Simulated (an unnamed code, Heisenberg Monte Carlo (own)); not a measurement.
## NiPtF6: the spin model worked by hand

Task: from a short table of exchange couplings for NiPtF6, derive the molecular field and what follows from it.

Method: PBEsol with U = 7.8 eV on Ni d; plane-wave spin-polarised DFT, collinear, default PAW files, exchange couplings from one run's states, in the unnamed code.

In doubt: couplings from runs with rigid moments are approximate, which bears on exchange couplings and what follows from them.

**1. The starting structure**

It takes space group R-3 (No. 148, trigonal). The conventional cell has a = 4.930 Å, b = 4.930 Å, c = 13.680 Å, α = 90.00°, β = 90.00°, γ = 120.00°. Nearest to Ni lie 6 F at 1.96 Å. Nearest to Pt lie 6 F at 1.90 Å. Nearest to F lie 1 Pt at 1.90 Å and 1 Ni at 1.96 Å. Farther neighbours and most contacts between anions are not listed.

**2. Given**

Input file input.yaml:

```yaml
crystal:
  lattice:
    - [2.465, 1.4231684136, 4.56]
    - [-2.465, 1.4231684136, 4.56]
    - [0.0, -2.8463368271, 4.56]
  atoms:
    - { symbol: Ni, position: [0.5, 0.5, 0.5], spin: 1.7 }
    - { symbol: Pt, position: [0.0, 0.0, 0.0] }
    - { symbol: F, position: [0.242, 0.627, 0.882] }
    - { symbol: F, position: [0.882, 0.242, 0.627] }
    - { symbol: F, position: [0.627, 0.882, 0.242] }
    - { symbol: F, position: [0.758, 0.373, 0.118] }
    - { symbol: F, position: [0.118, 0.758, 0.373] }
    - { symbol: F, position: [0.373, 0.118, 0.758] }
magnetization:
  spin_polarized: true
kpoints:
  mp_grid: { grid: [8, 8, 8] }
  band_path:
    path:
      - [0.0, 0.0, 0.0]
      - [-0.5, -0.5, -0.5]
      - [-0.231603581, -0.768396419, -0.5]
      - [0.231603581, -0.5, -0.231603581]
      - [0.0, -0.5, 0.0]
      - [0.0, 0.0, 0.0]
      - [0.3658017905, -0.3658017905, 0.0]
    npoints: 11
hamiltonian:
  xc: pbesol
  hubbard:
    sites: [{ species: Ni, l: d, u_eff: 7.8, starting_ns: occupation_matrices }]
    projectors: ortho-atomic
scf:
  occupations: { method: fermi_dirac, width: 0.05 }
  lower_state_search: "off"
output:
  write_bands: true
  eigenstates:
    nscf_kmesh: { grid: [8, 8, 8] }
    top_band: c58
    exchange_couplings: { magnetic: [{ species: Ni }] }
checkpoint:
  read: ground.run
```

Run with:

```bash
$ dft run input.yaml --threads 4 --pin off --max-ram 8192MiB --backend cpu --events-out ev --progress --plain --runs-dir out
```

Numbers of over 12 decimals in the logs are rounded to 6 here.

What it wrote:

```text
[...]
k-point 0 ↑: bands = [... 35 lower, 3.2769, 3.2769, 5.2970, 5.4682, 5.4682, 8.9857, 8.9857, 10.7283, ... 5 higher]
  k-point 1 ↑: bands = [... 35 lower, 3.2792, 3.3107, 5.3001, 5.4220, 5.4574, 8.9114, 8.9318, 10.9895, ... 5 higher]
  k-point 2 ↑: bands = [... 35 lower, 3.2858, 3.3684, 5.2813, 5.2883, 5.4453, 8.7197, 8.8054, 11.7034, ... 5 higher]
  k-point 89 ↓: bands = [... 35 lower, 5.3485, 5.3942, 5.3942, 8.5368, 8.5368, 10.1869, 10.1869, 13.3018, ... 5 higher]
Occupation matrices written to <dir>
[key lines of the parts left out:]
SCF converged after 16 iterations
Magnetization: 2.0000 μB (40.0000 up, 38.0000 down)
Free energy (F): -22985.050125 eV
Fermi energy:    6.891180 eV
```

Elapsed: 9.3 min, on 4 threads of Arm Neoverse V1, shared host; peak memory 2.3 GiB.

This run about the ferromagnetic state, at constrained moments, gave the couplings below. The convention is E = −Σ J_ij e_i·e_j over ordered pairs of unit vectors, so every pair counts twice and J > 0 favours parallel moments. The Ni atoms that carry the moments see the same couplings, so one of them stands for all; s is +1 for neighbours whose moment is parallel in this state and −1 for opposed ones.

| distance (Å) | neighbours z | s | J (meV) |
| --- | --- | --- | --- |
| 4.93 | 6 | +1 | 0.0253 |
| 5.38 | 6 | +1 | 0.064 |
| 7.29 | 6 | +1 | 0.0233 |

Shells beyond 7.29 Å are left out: from this cut on the running sum stays, over the next shells, within 2.5 % of the sum out to 11.2 Å, so closeness to the program's value is partly built in; the exercise shows the formula.

**3. The molecular field**

In mean field each spin sees h = 2 J₀ m along its own direction, with J₀ = Σ z s J (the 2 comes from counting each pair twice). For classical unit spins m = coth x − 1/x with x = h/k_BT, which is x/3 for small x, so order sets in at k_BT = 2 J₀/3.

| distance (Å) | z × s × J | term (meV) | running J₀ (meV) | 2 J₀/3k_B (K) |
| --- | --- | --- | --- | --- |
| 4.93 | 6 × (+1) × (0.0253) | 0.152 | 0.152 | 1.17 |
| 5.38 | 6 × (+1) × (0.064) | 0.384 | 0.536 | 4.15 |
| 7.29 | 6 × (+1) × (0.0233) | 0.140 | 0.676 | 5.23 |

With k_B = 0.08617 meV/K: T = 2 × 0.6756 / (3 × 0.08617) = 5.23 K. The program, summing all shells, gives 5.19 K.

**4. Spin waves**

A small precession e_i ∝ exp(iq·R_i) about the ferromagnet obeys ħω(q) = (2g/μ)[J(0) − J(q)], without damping, with g = 2, μ = 2.000 the moment in Bohr magnetons that a rotation carries, and J(q) = Σ J cos(q·R). At the point T, q = (-0.500, -0.500, -0.500) in fractions of the reciprocal vectors:

| distance (Å) | z | Σ cos(q·R) | (z − Σ cos) × J (meV) |
| --- | --- | --- | --- |
| 4.93 | 6 | 6.00 | 0 |
| 5.38 | 6 | -6.00 | 0.768 |
| 7.29 | 6 | -6.00 | 0.280 |

The sum is 1.05 meV, so ħω = 4 × 1.048 / 2.000 = 2.10 meV. The program's branch has 2.07 meV there.

**5. Long waves**

For small q, 1 − cos(q·R) ≈ (q·R)²/2, and the mean over directions gives q²R²/6. So ħω = D q² with D = (4/μ) Σ z J R²/6 = 7.41 meV Å² from the listed shells; the program's fit gives 7.25 meV Å². The two agree.

**6. Energies of other orders**

The energy of a collinear order is −Σ z s J a spin, with the signs s of that order. Summed by program over every pair out to 11.2 Å, against the free energies of self-consistent runs at a smearing of 0.05 eV (meV a magnetic atom, above «ferro +»; q in fractions of the reciprocal vectors of the smallest cell):

| typed order | from the couplings | self-consistent | largest moment (μB) |
| --- | --- | --- | --- |
| antiferro q=(0,1/2,1/2) +− | 0.704 | 0.641 | 1.75 |
| antiferro q=(0,0,1/2) +− | 0.733 | 0.672 | 1.75 |
| antiferro q=(1/2,1/2,1/2) +− | 1.03 | 0.940 | 1.75 |

**7. Results**

```json
{
 "J₀ from the table": "0.676 meV",
 "mean-field temperature by hand": "5.23 K",
 "mean-field temperature of the program": "5.19 K",
 "magnon at T, by hand and by the program": "2.10 and 2.07 meV",
 "spin-wave stiffness, by hand and by the program": "7.41 and 7.25 meV Å²"
}
```

The table gives J₀ = 0.676 meV and a mean-field temperature of 5.23 K, 0.71 % from the program's value. Summed by distance, the neighbours at 5.38 Å support the order most, with 0.384 meV. The couplings miss the energies of the other orders by up to 10 %; leaving out the last 1 Å of pairs moves the sums by under 0.01 meV. Fluctuations lower the estimate: 4.06 K by Tyablikov, 4.01 K by Monte Carlo (own code), smoothed heat-capacity peak and 4.44 K by its susceptibility peak, against 5.19 K in mean field.

What this leaves open: In sibling runs with other settings (the kind of rotation and the Hubbard U; 6 of 6 at rigid moments) the mean-field temperature, where this order stays the lowest by its couplings, runs from 4.18 to 43.2 K; it is not, or not firmly, in 3 (rigid moments, U = 6 eV on Ni d and U = 9.6 eV on Ni d). This exercise is set only for crystals whose listed pairs give the program's mean-field value within 4 %, so that agreement is no test of the method. Temperatures are for classical spins of fixed length. The cell is a database entry; whether it is the phase that this substance takes at low temperature was not checked, so the results belong to this structure alone. Left out of this account: 1 Monte Carlo run that failed a check (kept pairs that miss the full mean field or do not join the spins in all directions, a cold end out of equilibrium, or a doubtful anisotropy). The program's own search for lower states was off in the run that this rests on.

[Logs and program files are shortened in this print: banners, set-up blocks, solver, clock and traceback lines can be left out without a mark of their own.]

[Logs are printed without paths, hosts, clocks, repeated set-up lines and the standing remarks that a program may print on its own settings, such as how far it seeks lower states.]

[Hosts, paths, dates, database ids (printed as entryN), source tags and the programs' standing remarks are cut or masked in the printed files.]

[Where a cell is said to come from a database of computed structures, the database is the Materials Project.]
